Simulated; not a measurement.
# Collinear magnetic orders of CuWO4, part 3 of 3

Does CuWO4 prefer parallel or opposed moments?

Plane-wave spin-polarised DFT; first run at PBE with U = 6 eV on Cu d; each input names its own settings.

So far, largest site moment (μB): step 2 (run 1 (ferro ++)) 0.706; step 4 (run 3 (antiferro q=(0,1/2,0) +−−+)) 0.700; step 5 (start 4: antiferro q=(1/2,0,0) +−−+) 0.703; step 6 (order 5, typed as antiferro q=(1/2,0,0) +−+−) 0.699; step 7 (order 6, typed as antiferro q=(0,1/2,0) +−−+) 0.700.

In doubt: couplings from runs with rigid moments are approximate, which bears on exchange couplings and what follows from them.

### 8. Order 7, typed as antiferro +−

Level of this step: PBE with U = 6 eV on Cu d; plane-wave spin-polarised DFT, collinear, default PAW files, self-consistent single point.

An open shell under U can end in several orbital states, so this order is run again from the occupation matrices of the lowest run so far.

input.yaml

```yaml
crystal:
  lattice:
    - [4.6964, 0.0, 0.0]
    - [0.2074845662, 4.8691813598, 0.0]
    - [0.7315390857, 0.1347758051, 5.7810405412]
  atoms:
    - { symbol: Cu, position: [0.4962, 0.7638, 0.6621], spin: 1.0 }
    - { symbol: Cu, position: [0.5038, 0.2362, 0.3379], spin: -1.0 }
    - { symbol: W, position: [0.0166, 0.733, 0.1745] }
    - { symbol: W, position: [0.9834, 0.267, 0.8255] }
    - { symbol: O, position: [0.2481, 0.5829, 0.3556] }
    - { symbol: O, position: [0.7519, 0.4171, 0.6444] }
    - { symbol: O, position: [0.2243, 0.5676, 0.8769] }
    - { symbol: O, position: [0.7757, 0.4324, 0.1231] }
    - { symbol: O, position: [0.7293, 0.9044, 0.3859] }
    - { symbol: O, position: [0.2707, 0.0956, 0.6141] }
    - { symbol: O, position: [0.7845, 0.9488, 0.9036] }
    - { symbol: O, position: [0.2155, 0.0512, 0.0964] }
magnetization:
  spin_polarized: true
kpoints:
  mp_grid: { grid: [6, 6, 6] }
hamiltonian:
  xc: pbe
  hubbard:
    occupation_matrices:
      a0_more:
        matrix:
          - [0.9939, -0.0013, -0.0005, -0.0017, -0.0037]
          - [-0.0013, 0.9907, -0.0042, -0.0001, -0.0015]
          - [-0.0005, -0.0042, 0.9929, 0.0008, -0.0004]
          - [-0.0017, -0.0001, 0.0008, 0.9951, -0.0023]
          - [-0.0037, -0.0015, -0.0004, -0.0023, 0.9908]
      a0_less:
        matrix:
          - [0.8499, -0.1383, -0.0787, -0.0832, -0.2132]
          - [-0.1383, 0.8598, -0.0791, -0.0775, -0.2005]
          - [-0.0787, -0.0791, 0.9501, -0.0433, -0.1138]
          - [-0.0832, -0.0775, -0.0433, 0.9491, -0.1206]
          - [-0.2132, -0.2005, -0.1138, -0.1206, 0.6868]
      a1_more:
        matrix:
          - [0.9939, -0.0013, -0.0005, -0.0017, -0.0037]
          - [-0.0013, 0.9907, -0.0042, -0.0001, -0.0015]
          - [-0.0005, -0.0042, 0.9929, 0.0008, -0.0004]
          - [-0.0017, -0.0001, 0.0008, 0.9951, -0.0023]
          - [-0.0037, -0.0015, -0.0004, -0.0023, 0.9908]
      a1_less:
        matrix:
          - [0.8499, -0.1383, -0.0787, -0.0832, -0.2132]
          - [-0.1383, 0.8598, -0.0791, -0.0775, -0.2005]
          - [-0.0787, -0.0791, 0.9501, -0.0433, -0.1138]
          - [-0.0832, -0.0775, -0.0433, 0.9491, -0.1206]
          - [-0.2132, -0.2005, -0.1138, -0.1206, 0.6868]
    sites:
      - { site: 0, l: d, u_eff: 6.0, starting_ns: [{ spin: up, occupation_matrix: a0_more }, { spin: down, occupation_matrix: a0_less }] }
      - { site: 1, l: d, u_eff: 6.0, starting_ns: [{ spin: up, occupation_matrix: a1_less }, { spin: down, occupation_matrix: a1_more }] }
scf:
  occupations: { method: fermi_dirac, width: 0.02 }
  lower_state_search: "off"
checkpoint:
  write: ground.run
  compress: false
  write_wavefunctions: false
  write_every: 100000
```

Started as:

```console
dft run input.yaml --threads 4 --pin off --max-ram 15360MiB --backend cpu --events-out ev --progress --plain --runs-dir out
```

Numbers of over 12 decimals in the logs are rounded to 6 here.

What it wrote:

```text
[...]
Crystal: 12 atoms, lattice volume = 132.199 Å³
Basis set: ecut = 420 eV, 2573 PW (Γ)
Bands: 70, of which v1, the nominal top of the filled ones, is band 57 counted from 1 (56 counted from 0)
Symmetry: 1 space group operations
[...]
k-points: 112 of 216 (time reversal used)
[...]
Starting moments: Σ|m| = 2 μB on 2 of 12 sites
[...]
Free energy (F): -38556.362667 eV
[...]
Internal energy: -38556.362667 eV  (E = F + TS)
E sigma→0 (E₀):  -38556.362667 eV
Fermi energy:    10.149477 eV
[...]
--- Specified on-site occupations, and those of the state reported ---
  electrons in the specified blocks: 18.5182 specified, 18.5200 found
[...]
Occupation matrices written to <dir>
[key lines of the parts left out:]
SCF converged after 17 iterations
Magnetization: 0.0000 μB (57.0000 up, 57.0000 down)
```

Run time: 1.8 min. Hardware: 4 threads of Arm Neoverse V1, shared host; peak memory 1.8 GiB.

The run ends antiferromagnetic, with moments up to 0.699 μB, 1.07 meV an atom below the first run in free energy.

It ends on the same state as the earlier run of this order.

### 9. Run 8 (antiferro q=(1/2,0,0) +−−+)

An open shell under U can end in several orbital states, so this order is run again from the occupation matrices of the lowest run so far.

input.yaml

```yaml
crystal:
  lattice:
    - [9.3928, 0.0, 0.0]
    - [0.2074845662, 4.8691813598, 0.0]
    - [0.7315390857, 0.1347758051, 5.7810405412]
  atoms:
    - { symbol: Cu, position: [0.2481, 0.7638, 0.6621], spin: 1.0 }
    - { symbol: Cu, position: [0.7481, 0.7638, 0.6621], spin: -1.0 }
    - { symbol: Cu, position: [0.2519, 0.2362, 0.3379], spin: -1.0 }
    - { symbol: Cu, position: [0.7519, 0.2362, 0.3379], spin: 1.0 }
    - { symbol: W, position: [0.0083, 0.733, 0.1745] }
    - { symbol: W, position: [0.5083, 0.733, 0.1745] }
    - { symbol: W, position: [0.4917, 0.267, 0.8255] }
    - { symbol: W, position: [0.9917, 0.267, 0.8255] }
    - { symbol: O, position: [0.12405, 0.5829, 0.3556] }
    - { symbol: O, position: [0.62405, 0.5829, 0.3556] }
    - { symbol: O, position: [0.37595, 0.4171, 0.6444] }
    - { symbol: O, position: [0.87595, 0.4171, 0.6444] }
    - { symbol: O, position: [0.11215, 0.5676, 0.8769] }
    - { symbol: O, position: [0.61215, 0.5676, 0.8769] }
    - { symbol: O, position: [0.38785, 0.4324, 0.1231] }
    - { symbol: O, position: [0.88785, 0.4324, 0.1231] }
    - { symbol: O, position: [0.36465, 0.9044, 0.3859] }
    - { symbol: O, position: [0.86465, 0.9044, 0.3859] }
    - { symbol: O, position: [0.13535, 0.0956, 0.6141] }
    - { symbol: O, position: [0.63535, 0.0956, 0.6141] }
    - { symbol: O, position: [0.39225, 0.9488, 0.9036] }
    - { symbol: O, position: [0.89225, 0.9488, 0.9036] }
    - { symbol: O, position: [0.10775, 0.0512, 0.0964] }
    - { symbol: O, position: [0.60775, 0.0512, 0.0964] }
magnetization:
  spin_polarized: true
kpoints:
  mp_grid: { grid: [3, 6, 6] }
hamiltonian:
  xc: pbe
  hubbard:
    occupation_matrices:
      a0_more:
        matrix:
          - [0.9939, -0.0013, -0.0005, -0.0017, -0.0037]
          - [-0.0013, 0.9907, -0.0042, -0.0001, -0.0015]
          - [-0.0005, -0.0042, 0.9929, 0.0008, -0.0004]
          - [-0.0017, -0.0001, 0.0008, 0.9951, -0.0023]
          - [-0.0037, -0.0015, -0.0004, -0.0023, 0.9908]
      a0_less:
        matrix:
          - [0.8499, -0.1383, -0.0787, -0.0832, -0.2132]
          - [-0.1383, 0.8598, -0.0791, -0.0775, -0.2005]
          - [-0.0787, -0.0791, 0.9501, -0.0433, -0.1138]
          - [-0.0832, -0.0775, -0.0433, 0.9491, -0.1206]
          - [-0.2132, -0.2005, -0.1138, -0.1206, 0.6868]
      a1_more:
        matrix:
          - [0.9939, -0.0013, -0.0005, -0.0017, -0.0037]
          - [-0.0013, 0.9907, -0.0042, -0.0001, -0.0015]
          - [-0.0005, -0.0042, 0.9929, 0.0008, -0.0004]
          - [-0.0017, -0.0001, 0.0008, 0.9951, -0.0023]
          - [-0.0037, -0.0015, -0.0004, -0.0023, 0.9908]
      a1_less:
        matrix:
          - [0.8499, -0.1383, -0.0787, -0.0832, -0.2132]
          - [-0.1383, 0.8598, -0.0791, -0.0775, -0.2005]
          - [-0.0787, -0.0791, 0.9501, -0.0433, -0.1138]
          - [-0.0832, -0.0775, -0.0433, 0.9491, -0.1206]
          - [-0.2132, -0.2005, -0.1138, -0.1206, 0.6868]
    sites:
      - { site: 0, l: d, u_eff: 6.0, starting_ns: [{ spin: up, occupation_matrix: a0_more }, { spin: down, occupation_matrix: a0_less }] }
      - { site: 1, l: d, u_eff: 6.0, starting_ns: [{ spin: up, occupation_matrix: a0_less }, { spin: down, occupation_matrix: a0_more }] }
      - { site: 2, l: d, u_eff: 6.0, starting_ns: [{ spin: up, occupation_matrix: a1_less }, { spin: down, occupation_matrix: a1_more }] }
      - { site: 3, l: d, u_eff: 6.0, starting_ns: [{ spin: up, occupation_matrix: a1_more }, { spin: down, occupation_matrix: a1_less }] }
scf:
  occupations: { method: fermi_dirac, width: 0.02 }
  lower_state_search: "off"
checkpoint:
  write: ground.run
  compress: false
  write_wavefunctions: false
  write_every: 100000
```

What it wrote:

```text
[...]
Crystal: 24 atoms, lattice volume = 264.397 Å³
Basis set: ecut = 420 eV, 5155 PW (Γ)
Bands: 140, of which v1, the nominal top of the filled ones, is band 114 counted from 1 (113 counted from 0)
Symmetry: 2 space group operations
[...]
k-points: 56 of 108
[...]
Starting moments: Σ|m| = 4 μB on 4 of 24 sites
[...]
Free energy (F): -77112.700200 eV
[...]
Internal energy: -77112.700200 eV  (E = F + TS)
E sigma→0 (E₀):  -77112.700200 eV
Fermi energy:    10.088060 eV
[...]
--- Specified on-site occupations, and those of the state reported ---
  electrons in the specified blocks: 37.0364 specified, 37.0285 found
[...]
Occupation matrices written to <dir>
[key lines of the parts left out:]
SCF converged after 17 iterations
Magnetization: 0.0000 μB (114.0000 up, 114.0000 down)
```

The job ended after 81 s (4 threads; peak memory 3.3 GiB).

The run ends antiferromagnetic, with moments up to 0.703 μB.

It ends on the same state as the earlier run of this order.

### 10. Order 9, typed as ferro ++

The same order again, its shells started from the orbital state of the lowest run.

input.yaml

```yaml
crystal:
  lattice:
    - [4.6964, 0.0, 0.0]
    - [0.2074845662, 4.8691813598, 0.0]
    - [0.7315390857, 0.1347758051, 5.7810405412]
  atoms:
    - { symbol: Cu, position: [0.4962, 0.7638, 0.6621], spin: 1.0 }
    - { symbol: Cu, position: [0.5038, 0.2362, 0.3379], spin: 1.0 }
    - { symbol: W, position: [0.0166, 0.733, 0.1745] }
    - { symbol: W, position: [0.9834, 0.267, 0.8255] }
    - { symbol: O, position: [0.2481, 0.5829, 0.3556] }
    - { symbol: O, position: [0.7519, 0.4171, 0.6444] }
    - { symbol: O, position: [0.2243, 0.5676, 0.8769] }
    - { symbol: O, position: [0.7757, 0.4324, 0.1231] }
    - { symbol: O, position: [0.7293, 0.9044, 0.3859] }
    - { symbol: O, position: [0.2707, 0.0956, 0.6141] }
    - { symbol: O, position: [0.7845, 0.9488, 0.9036] }
    - { symbol: O, position: [0.2155, 0.0512, 0.0964] }
magnetization:
  spin_polarized: true
kpoints:
  mp_grid: { grid: [6, 6, 6] }
hamiltonian:
  xc: pbe
  hubbard:
    occupation_matrices:
      a0_more:
        matrix:
          - [0.9939, -0.0013, -0.0005, -0.0017, -0.0037]
          - [-0.0013, 0.9907, -0.0042, -0.0001, -0.0015]
          - [-0.0005, -0.0042, 0.9929, 0.0008, -0.0004]
          - [-0.0017, -0.0001, 0.0008, 0.9951, -0.0023]
          - [-0.0037, -0.0015, -0.0004, -0.0023, 0.9908]
      a0_less:
        matrix:
          - [0.8499, -0.1383, -0.0787, -0.0832, -0.2132]
          - [-0.1383, 0.8598, -0.0791, -0.0775, -0.2005]
          - [-0.0787, -0.0791, 0.9501, -0.0433, -0.1138]
          - [-0.0832, -0.0775, -0.0433, 0.9491, -0.1206]
          - [-0.2132, -0.2005, -0.1138, -0.1206, 0.6868]
      a1_more:
        matrix:
          - [0.9939, -0.0013, -0.0005, -0.0017, -0.0037]
          - [-0.0013, 0.9907, -0.0042, -0.0001, -0.0015]
          - [-0.0005, -0.0042, 0.9929, 0.0008, -0.0004]
          - [-0.0017, -0.0001, 0.0008, 0.9951, -0.0023]
          - [-0.0037, -0.0015, -0.0004, -0.0023, 0.9908]
      a1_less:
        matrix:
          - [0.8499, -0.1383, -0.0787, -0.0832, -0.2132]
          - [-0.1383, 0.8598, -0.0791, -0.0775, -0.2005]
          - [-0.0787, -0.0791, 0.9501, -0.0433, -0.1138]
          - [-0.0832, -0.0775, -0.0433, 0.9491, -0.1206]
          - [-0.2132, -0.2005, -0.1138, -0.1206, 0.6868]
    sites:
      - { site: 0, l: d, u_eff: 6.0, starting_ns: [{ spin: up, occupation_matrix: a0_more }, { spin: down, occupation_matrix: a0_less }] }
      - { site: 1, l: d, u_eff: 6.0, starting_ns: [{ spin: up, occupation_matrix: a1_more }, { spin: down, occupation_matrix: a1_less }] }
scf:
  occupations: { method: fermi_dirac, width: 0.02 }
  lower_state_search: "off"
checkpoint:
  write: ground.run
  compress: false
  write_wavefunctions: false
  write_every: 100000
```

What it wrote:

```text
[...]
Crystal: 12 atoms, lattice volume = 132.199 Å³
Basis set: ecut = 420 eV, 2573 PW (Γ)
Bands: 70, of which v1, the nominal top of the filled ones, is band 57 counted from 1 (56 counted from 0)
Symmetry: 2 space group operations
[...]
k-points: 112 of 216
[...]
Starting moments: Σ|m| = 2 μB on 2 of 12 sites
[...]
Free energy (F): -38556.349876 eV
[...]
Internal energy: -38556.349876 eV  (E = F + TS)
E sigma→0 (E₀):  -38556.349876 eV
Fermi energy:    10.069105 eV
[...]
--- Specified on-site occupations, and those of the state reported ---
  electrons in the specified blocks: 18.5182 specified, 18.5111 found
[...]
Occupation matrices written to <dir>
[key lines of the parts left out:]
SCF converged after 17 iterations
Magnetization: 2.0000 μB (58.0000 up, 56.0000 down)
```

It took 60 s on 4 threads; peak memory 1.8 GiB.

The run ends ferromagnetic, with moments up to 0.706 μB.

It ends on the same state as the earlier run of this order.

### 11. Ranking

Lowest of the starts tried; no proof of the ground state. Ranking, by row:

| typed order | final state | order kept | energy over the lowest (meV an atom) | energy (meV a magnetic atom) | largest moment (μB) | net moment (μB a cell) | atoms |
| --- | --- | --- | --- | --- | --- | --- | --- |
| antiferro q=(1/2,0,0) +-+- | antiferromagnetic | yes | 0 | 0 | 0.699 | 0 | 24 |
| antiferro q=(0,1/2,0) +--+ | antiferromagnetic | yes | 0.206 | 1.236 | 0.7 | 0 | 24 |
| antiferro +- | antiferromagnetic | yes | 0.473 | 2.838 | 0.699 | 0 | 12 |
| antiferro q=(1/2,0,0) +--+ | antiferromagnetic | yes | 1.52 | 9.122 | 0.703 | 0 | 24 |
| ferro ++ | ferromagnetic | yes | 1.539 | 9.234 | 0.706 | 2 | 12 |

### 12. Check by the couplings

Couplings from a run on the lowest state (rigid moments), the nearest shells, then any above a tenth of the largest J:

| pair | distance (Å) | mean J (meV) | range within the shell (meV) |
| --- | --- | --- | --- |
| Cu–Cu | 2.94 | -1.04 | 0 |
| Cu–Cu | 3.23 | 0.00378 | 0 |
| Cu–Cu | 4.62 | -7.9e-4 | 0 |
| Cu–Cu | 4.65 | -0.0452 | 0 |
| Cu–Cu | 4.70 | -0.0762 | 0 |
| Cu–Cu | 4.87 | -0.173 | 0 |
| Cu–Cu | 5.44 | -1.96 | 0 |
| Cu–Cu | 5.45 | 0.0144 | 0 |
| Cu–Cu | 6.30 | -1.93 | 0 |
| Cu–Cu | 7.01 | -0.371 | 0 |

With E = −Σ J e·e over ordered pairs, summed pair by pair out to 11.60 Å, the orders cost (meV a magnetic atom):

| typed order | self-consistent | from the couplings |
| --- | --- | --- |
| antiferro q=(1/2,0,0) +-+- | 0.0 | 0.0 |
| antiferro q=(0,1/2,0) +--+ | 1.2 | 1.4 |
| antiferro +- | 2.8 | -0.1 |
| antiferro q=(1/2,0,0) +--+ | 9.1 | 6.2 |
| ferro ++ | 9.2 | 10.5 |

### 13. Outcome

- lowest state found: antiferromagnetic (typed antiferro q=(1/2,0,0) +−+−)
- largest site moment in that state: 0.699 μB
- net moment a cell in that state: 0 μB
- next state: antiferromagnetic, 1.24 meV a magnetic atom higher

**Reading.** Of the runs that finished, the antiferromagnetic state from the start «antiferro q=(1/2,0,0) +−+−» lies lowest, with moments up to 0.699 μB, 1.2 meV a magnetic atom below the next, another antiferromagnetic state. The two lowest states lie so close that the mesh, the functional or spin–orbit coupling could swap them. The moments on Cu change by no more than 2 % between the orders, so they keep their size. A coupling run on the lowest state with moments reads a negative rotation (-8.5 meV a cell at q = (0.00, -0.50, 0.00) of its cell, a point of a coarse mesh), so another order, collinear or not, may lie lower; for orders in the ranking the self-consistent energies outweigh this reading. The couplings rank the orders otherwise than the self-consistent runs; why was not tested.

To bear in mind: Only 5 distinct end states were reached, which is no proof of the ground state: further patterns and wavevectors are not in the ranking. The cell is a database entry; whether it is the phase that this substance takes at low temperature was not checked, so the results belong to this structure alone. The program's own search for lower states was off in the run that this rests on.

[Logs and program files are shortened in this print: banners, set-up blocks, solver, clock and traceback lines can be left out without a mark of their own.]

[Logs are printed without paths, hosts, clocks, repeated set-up lines and the standing remarks that a program may print on its own settings, such as how far it seeks lower states.]

[Hosts, paths, dates, database ids (printed as entryN), source tags and the programs' standing remarks are cut or masked in the printed files.]

[Where a cell is said to come from a database of computed structures, the database is the Materials Project.]
